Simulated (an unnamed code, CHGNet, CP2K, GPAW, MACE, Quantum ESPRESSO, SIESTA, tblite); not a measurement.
# CP2K runs on void in ZrH (64 atoms)

Aim: run void in ZrH (64 atoms) in CP2K and see how near its forces come to a plane-wave reference.

Calculated with CP2K 2026.2; the method is named at each step.

### Step 1. The starting structure

The cell holds 64 atoms: 32 Zr and 32 H. Cell: a = 9.728 Å, b = 9.728 Å, c = 9.896 Å, α = 90.0°, β = 90.0°, γ = 90.0°. It derives from ZrH (P4_2/mmc (measured, COD)), repeated 3×3×2. P4_2/mmc (COD entry) ZrH (cell 3.243, 3.243, 4.948, 90, 90, 90), 3 x 3 x 2 conventional cells, the 4 Zr, 4 H nearest the centre removed; not relaxed, displaced by a Gaussian of 0.02 Å. Then every atom was moved at random, 0.03 Å r.m.s. a Cartesian component (hydrogen 0.6 of that). Nearest the centre at fractional (0.547, 0.545, 0.519): H55 at 2.75 Å, H41 at 2.82 Å, Zr62 at 3.01 Å, Zr37 at 3.10 Å, H39 at 3.12 Å, H35 at 3.23 Å, Zr43 at 3.41 Å, Zr34 at 3.50 Å.

The yardstick, on the same geometry:

- method: Kohn-Sham DFT, PBE, SSSP efficiency 1.3.0 pseudopotentials, plane waves (Quantum ESPRESSO 7.5); sssp-pbe-1.3.0-efficiency, cutoffs 45/360 Ry, Γ point
- r.m.s. force component: 0.3871 eV/Å
- longest force: 1.804 eV/Å
- pressure: -1.537 GPa
- time: 2.5 min on 2 MPI ranks of Arm Neoverse V1, shared host
- CPU time: 5 min

### Step 2. PBE, DZVP-MOLOPT-SR, 600/50 Ry, diagonalisation

Method: Kohn-Sham DFT, PBE, GTH-PBE pseudopotentials, Gaussian and plane waves, DZVP-MOLOPT-SR-GTH, diagonalisation.

The input, input.inp:

```
&GLOBAL
  PROJECT cell
  RUN_TYPE ENERGY_FORCE
  PRINT_LEVEL LOW
&END GLOBAL
&FORCE_EVAL
  METHOD QS
  STRESS_TENSOR ANALYTICAL
  &DFT
    BASIS_SET_FILE_NAME BASIS_MOLOPT
    POTENTIAL_FILE_NAME GTH_POTENTIALS
    &MGRID
      CUTOFF 600
      REL_CUTOFF 50
      NGRIDS 5
    &END MGRID
    &QS
      EPS_DEFAULT 1.0E-12
    &END QS
    &SCF
      SCF_GUESS ATOMIC
      EPS_SCF 5.0E-06
      MAX_SCF 200
      ADDED_MOS 36
      &DIAGONALIZATION
        ALGORITHM STANDARD
      &END DIAGONALIZATION
      &SMEAR ON
        METHOD FERMI_DIRAC
        ELECTRONIC_TEMPERATURE [K] 580
      &END SMEAR
      &MIXING
        METHOD BROYDEN_MIXING
        ALPHA 0.15
        NBROYDEN 12
      &END MIXING
      &PRINT
        &RESTART OFF
        &END RESTART
      &END PRINT
    &END SCF
    &XC
      &XC_FUNCTIONAL PBE
      &END XC_FUNCTIONAL
    &END XC
    &PRINT
      &MULLIKEN ON
      &END MULLIKEN
      &HIRSHFELD ON
        SHAPE_FUNCTION DENSITY
      &END HIRSHFELD
      &MO ON
        EIGENVALUES T
        OCCUPATION_NUMBERS T
        MO_INDEX_RANGE 197 220
        &EACH
          QS_SCF 0
        &END EACH
        ADD_LAST NUMERIC
      &END MO
    &END PRINT
  &END DFT
  &SUBSYS
    &CELL
      A 9.72840 0.00000 0.00000
      B 0.00000 9.72840 0.00000
      C 0.00000 0.00000 9.89600
    &END CELL
    &TOPOLOGY
      COORD_FILE_NAME structure.xyz
      COORD_FILE_FORMAT XYZ
    &END TOPOLOGY
    &KIND Zr
      BASIS_SET DZVP-MOLOPT-SR-GTH-q12
      POTENTIAL GTH-PBE-q12
    &END KIND
    &KIND H
      BASIS_SET DZVP-MOLOPT-SR-GTH-q1
      POTENTIAL GTH-PBE-q1
    &END KIND
  &END SUBSYS
  &PRINT
    &FORCES ON
    &END FORCES
    &STRESS_TENSOR ON
    &END STRESS_TENSOR
  &END PRINT
&END FORCE_EVAL
```

The input, structure.xyz:

```xyz
64

Zr 0.01051 1.54292 0.00732
Zr 1.65587 0.04961 2.47172
H 9.72023 9.71955 3.73713
H 9.72509 0.00739 1.25293
Zr 9.71371 1.62367 4.96453
Zr 1.57513 0.02685 7.43506
H 9.71838 0.00749 8.64524
H 0.01644 9.68462 6.24537
Zr 0.05283 4.88405 9.88789
Zr 1.57016 3.29326 2.50972
H 0.01060 3.27876 3.68913
H 9.69328 3.19237 1.25828
Zr 9.71225 4.86994 4.94869
Zr 1.58291 3.23129 7.38281
H 0.02315 3.32128 8.64604
H 0.01226 3.23187 6.19203
Zr 0.01595 8.13985 9.88165
Zr 1.58641 6.50723 2.49864
H 9.67587 6.48787 3.72832
H 9.72451 6.47483 1.21186
Zr 9.64503 8.12584 4.98689
Zr 1.60275 6.48028 7.45723
H 0.01167 6.51628 8.61843
H 0.00671 6.50509 6.18916
Zr 3.22623 1.63904 9.86710
Zr 4.92384 0.00253 2.47905
H 3.23508 0.00496 3.71219
H 3.24121 9.71663 1.24363
Zr 3.22672 1.67611 4.94186
Zr 4.88463 0.02024 7.42398
H 3.21981 9.71702 8.68305
H 3.26660 0.01537 6.14245
Zr 3.25580 4.81176 9.87977
Zr 4.79172 3.18877 2.39740
H 3.24841 3.25123 3.75335
H 3.20726 3.21806 1.16743
Zr 4.82461 3.28100 7.42655
H 3.21893 3.21903 8.68028
H 3.23012 3.23664 6.15818
Zr 3.24724 8.08128 0.00524
H 3.22195 6.50100 3.68319
H 3.23576 6.50392 1.28905
Zr 3.27234 8.02690 4.95483
H 3.24569 6.42269 8.67345
Zr 6.45693 1.58145 0.01395
Zr 8.00219 0.00846 2.48706
H 6.54215 9.69046 3.74791
H 6.45363 9.72285 1.22582
Zr 6.52455 1.62289 4.96047
Zr 8.09325 0.04388 7.42972
H 6.46335 9.69688 8.64346
H 6.53116 0.00564 6.16689
Zr 6.55879 4.82859 9.86829
Zr 8.12292 3.24510 2.50765
H 6.48875 3.26417 3.69378
H 6.41967 3.21426 1.24699
[... 4 atom lines left out ...]
H 6.46112 6.49954 1.21454
Zr 6.50519 8.07399 5.04815
Zr 8.04033 6.56365 7.46821
H 6.53009 6.51034 8.67464
```

On the command line:

```sh
OMP_NUM_THREADS=2 cp2k.psmp -i input.inp > output.txt
```

Numbers of over 12 decimals in the logs are rounded to 6 here.

The program printed:

```text
CP2K| version string:                                       CP2K version 2026.2
 CP2K| Input file name                                                 input.inp
 GLOBAL| Basis set file name                                        BASIS_MOLOPT
 GLOBAL| Potential file name                                      GTH_POTENTIALS
 GLOBAL| Run type                                                   ENERGY_FORCE
 GLOBAL| Total number of message passing processes                             1
 GLOBAL| Number of threads for this process                                    2
 TOTAL NUMBERS AND MAXIMUM NUMBERS
  Total number of            - Atomic kinds:                                   2
                             - Atoms:                                         64
                             - Shell sets:                                    64
                             - Shells:                                       352
                             - Primitive Cartesian functions:                384
                             - Cartesian basis functions:                   1152
                             - Spherical basis functions:                    992
  Maximum angular momentum of- Orbital basis functions:                        3
                             - Local part of the GTH pseudopotential:          2
                             - Non-local part of the GTH pseudopotential:      4
 SCF PARAMETERS         Density guess:                                    ATOMIC
                        max_scf:                                             200
                        eps_scf:                                        5.00E-06
                        added MOs                                        36    0
                        Mixing method:                            BROYDEN_MIXING
                                                charge density mixing in g-space
                        Smear method:                                FERMI_DIRAC
                        Electronic temperature [K]:                        580.0
                        Electronic temperature [a.u.]:                  1.84E-03
                        Accuracy threshold:                             1.00E-10
 Extrapolation method: initial_guess
 Number of electrons:                                                        416
 Number of occupied orbitals:                                                208
 Number of molecular orbitals:                                               244
 Number of orbital functions:                                                992
 Number of independent orbital functions:                                    992
 SCF WAVEFUNCTION OPTIMIZATION
  Step     Update method      Convergence         Total energy    Change
     1 NoMix/Diag. 0.15E+00     1.86318543     -1532.0989355232 -1.53E+03
     2 Broy./Diag. 0.15E+00     0.20018107     -1538.3494930351 -6.25E+00
     3 Broy./Diag. 0.15E+00     0.06368327     -1535.8086922359  2.54E+00
     4 Broy./Diag. 0.15E+00     0.05532863     -1531.8988015309  3.91E+00
[...]
18 Broy./Diag. 0.15E+00     0.00000567     -1527.0240703821 -1.02E-04
    19 Broy./Diag. 0.15E+00     0.00000209     -1527.0240787519 -8.37E-06
  *** SCF run converged in    19 steps ***
  Electronic density on regular grids:       -415.9999999999        0.0000000001
  Core density on regular grids:              415.9999999997       -0.0000000003
  Total charge density on r-space grids:       -0.0000000003
  Total charge density g-space grids:          -0.0000000003
  Overlap energy of the core charge distribution:               3.593e-11
  Self energy of the core charge distribution:              -2810.864529
  Core Hamiltonian energy:                                    627.911636
  Hartree energy:                                             857.554478
  Exchange-correlation energy:                               -201.613388
  Electronic entropic energy:                                  -0.012276
  Fermi energy:                                                 0.324103
  Total energy:                                             -1527.024079
  Total energy (extrapolated to T->0):                      -1527.017941
 MO| EIGENVALUES AND OCCUPATION NUMBERS
 MO|
 MO|  Index      Eigenvalue [a.u.]        Eigenvalue [eV]             Occupation
 MO|    197               0.305586               8.315416               1.999916
 MO|    198               0.306849               8.349793               1.999833
 MO|    199               0.309398               8.419149               1.999333
[...]
MO|    219               0.340215               9.257732               0.000310
 MO|    220               0.340974               9.278364               0.000205
 MO| Sum:                                                             416.000000
 MO| E(Fermi):            0.324103 a.u.          8.819284 eV
 !-----------------------------------------------------------------------------!
                     Mulliken Population Analysis
 #  Atom  Element  Kind  Atomic population                           Net charge
       1     Zr       1         11.912738                              0.087262
       2     Zr       1         11.956705                              0.043295
       3     H        2          1.043169                             -0.043169
[...]
63     Zr       1         11.990113                              0.009887
      64     H        2          1.015714                             -0.015714
 # Total charge                            416.000000                  0.000000
 !-----------------------------------------------------------------------------!
 !-----------------------------------------------------------------------------!
                           Hirshfeld Charges
  #Atom  Element  Kind  Ref Charge     Population                    Net charge
      1       Zr     1      12.000         11.859                         0.141
      2       Zr     1      12.000         11.861                         0.139
      3       H      2       1.000          1.138                        -0.138
[...]
63       Zr     1      12.000         11.854                         0.146
     64       H      2       1.000          1.156                        -0.156
  Total Charge                                                            0.001
 !-----------------------------------------------------------------------------!
 ENERGY| Total FORCE_EVAL ( QS ) energy [hartree]          -1527.023893
 FORCES| Atomic forces [hartree/bohr]
 FORCES|   Atom     x               y               z               |f|
 FORCES|      1 -3.64183190E-03  2.25769700E-02  2.68330894E-04   2.28703851E-02
 FORCES|      2 -9.43263674E-03 -2.61245727E-03  4.14029900E-03   1.06274007E-02
 FORCES|      3 -1.40411048E-03  7.12249196E-04 -4.92837218E-03   5.17374888E-03
[...]
FORCES|     63  2.75532446E-03 -4.88854700E-03 -8.45214337E-04   5.67486493E-03
 FORCES|     64 -7.35763877E-03 -5.52833810E-03  2.60070291E-03   9.56352582E-03
 FORCES| Sum    -1.33413872E-05 -1.41535001E-05  4.99255139E-06
 FORCES| Total atomic force                                       2.00808303E-05
 STRESS| Analytical stress tensor [bar]
 STRESS|                        x                   y                   z
 STRESS|      x       -3.01474218593E+04   2.54399937868E+02  -3.01037078162E+03
 STRESS|      y        2.54399937868E+02  -2.69935816805E+04   3.27351221404E+02
 STRESS|      z       -3.01037078162E+03   3.27351221404E+02  -4.12706704080E+03
 STRESS| 1/3 Trace                                            -2.04226901936E+04
```

Banners, paths, timers and routine set-up lines are dropped from the logs unmarked, and long logs keep their key lines alone; longer cuts are marked.

Against the reference:

| Item | Value |
| --- | --- |
| r.m.s. force component | 0.3886 eV/Å |
| r.m.s. difference of force components | 13.93 meV/Å |
| longest difference of force vectors | 82.15 meV/Å |
| force difference over r.m.s. force | 3.599 % |
| slope of forces against the reference's | 1.003 |
| correlation of force components | 0.9994 |
| pressure | -2.042 GPa |
| pressure difference | -0.5053 GPa |

Length of the force difference by element (eV/Å):

```csv
element,atoms,mean,most
H,32,0.017,0.082
Zr,32,0.018,0.069
```

The surroundings of the centre named in the set-up, nearest first, numbered as they follow in the input and with coordinates relative to it.

```csv
atom,x,y,z,distance (Å),bonds,Hirshfeld charge (e),Fx,Fy,Fz (eV/Å)
H55,1.16,-2.04,-1.44,2.75,3,-0.15,-0.48,0.02,0.00
H41,-2.10,1.20,-1.45,2.82,2,-0.16,-0.09,0.08,0.07
Zr62,1.18,2.77,-0.08,3.01,2,0.17,0.36,0.32,-0.33
Zr37,-0.50,-2.02,2.29,3.10,3,0.21,0.08,-0.06,-0.29
H39,-2.09,-2.07,1.03,3.12,3,-0.15,0.15,0.35,0.21
H35,-2.08,-2.05,-1.38,3.23,3,-0.14,0.08,0.37,-0.32
Zr43,-2.05,2.72,-0.18,3.41,3,0.19,-0.66,0.11,-0.46
Zr34,-0.53,-2.12,-2.74,3.50,4,0.23,0.51,-0.19,0.89
Zr63,2.72,1.26,2.34,3.80,3,0.15,0.14,-0.25,-0.04
Zr49,1.20,-3.68,-0.17,3.88,3,0.13,-0.08,0.57,-0.23
H64,1.21,1.21,3.54,3.93,3,-0.16,-0.38,-0.28,0.13
Zr60,2.81,1.15,-2.65,4.03,3,0.17,-1.25,0.34,-0.78
```

Forces lie 3.6 % from the reference's.

### Step 3. PBE, TZV2P-MOLOPT (SR for Zr), 600/50 Ry, diagonalisation

Method: Kohn-Sham DFT, PBE, GTH-PBE pseudopotentials, Gaussian and plane waves, TZV2P-MOLOPT-GTH, diagonalisation.

Edit input.inp of step 2 so:

```diff
@@ -10,2 +10,3 @@
     BASIS_SET_FILE_NAME BASIS_MOLOPT
+    BASIS_SET_FILE_NAME BASIS_MOLOPT_UCL
     POTENTIAL_FILE_NAME GTH_POTENTIALS
@@ -73,3 +74,3 @@
     &KIND Zr
-      BASIS_SET DZVP-MOLOPT-SR-GTH-q12
+      BASIS_SET TZV2P-MOLOPT-SR-GTH-q12
       POTENTIAL GTH-PBE-q12
@@ -77,3 +78,3 @@
     &KIND H
-      BASIS_SET DZVP-MOLOPT-SR-GTH-q1
+      BASIS_SET TZV2P-MOLOPT-GTH-q1
       POTENTIAL GTH-PBE-q1
```

structure.xyz is that of step 2.

On the command line:

```sh
OMP_NUM_THREADS=1 mpirun -np 4 cp2k.psmp -i input.inp > output.txt
```

The program printed:

```text
CP2K| version string:                                       CP2K version 2026.2
 CP2K| Input file name                                                 input.inp
 GLOBAL| Basis set file name                                        BASIS_MOLOPT
 GLOBAL| Potential file name                                      GTH_POTENTIALS
[... lines left out ...]
 Number of electrons:                                                        416
[... lines left out ...]
  Step     Update method      Convergence         Total energy    Change
[... lines left out ...]
  *** SCF run converged in    20 steps ***
[... lines left out ...]
  Fermi energy:                                                 0.322308
  Total energy:                                             -1527.151883
  Total energy (extrapolated to T->0):                      -1527.145644
[... lines left out ...]
 MO| E(Fermi):            0.322308 a.u.          8.770439 eV
[... lines left out ...]
 ENERGY| Total FORCE_EVAL ( QS ) energy [hartree]          -1527.151803
[... lines left out ...]
 FORCES|      1 -3.68449150E-03  2.29336815E-02  6.99140446E-05   2.32278737E-02
 FORCES|      2 -9.78230454E-03 -2.57231565E-03  4.15135460E-03   1.09336195E-02
 FORCES|      3 -1.44823040E-03  7.52157799E-04 -5.07377237E-03   5.32975410E-03
[...]
FORCES|     63  2.94295257E-03 -5.07126272E-03 -1.22526829E-03   5.98998813E-03
 FORCES|     64 -8.02251522E-03 -5.59428333E-03  2.24692596E-03   1.00352096E-02
 FORCES| Sum    -1.32859495E-05 -1.41298145E-05  5.19072153E-06
 FORCES| Total atomic force                                       2.00776419E-05
 STRESS| Analytical stress tensor [bar]
 STRESS|                        x                   y                   z
 STRESS|      x       -2.46013179910E+04   2.49118870051E+02  -2.93150542869E+03
 STRESS|      y        2.49118870051E+02  -2.11312218615E+04   4.74412742021E+02
 STRESS|      z       -2.93150542869E+03   4.74412742021E+02   1.57318377569E+03
 STRESS| 1/3 Trace                                            -1.47197853589E+04
```

Compared with the plane-wave run:

| Quantity | Value |
| --- | --- |
| r.m.s. force component | 0.3891 eV/Å |
| r.m.s. difference of force components | 4.712 meV/Å |
| longest difference of force vectors | 20.78 meV/Å |
| force difference over r.m.s. force | 1.217 % |
| slope of forces against the reference's | 1.005 |
| correlation of force components | 0.9999 |
| pressure | -1.472 GPa |
| pressure difference | 0.065 GPa |

Against the first run (3.6 %), the force difference from the reference is 1.2 %, with 1632 basis functions against 992: the larger basis brings the forces nearer.

[end of part 1 of 3]

[Also dropped from logs without a mark: logging warnings of Python, and SIESTA's first energy breakdown and zero terms.]

[Logs are printed without paths, hosts, clocks, repeated set-up lines and the standing remarks that a program may print on its own settings, such as how far it seeks lower states.]

[Hosts, paths, dates, database ids (printed as entryN), source tags and the programs' standing remarks are cut or masked in the printed files.]
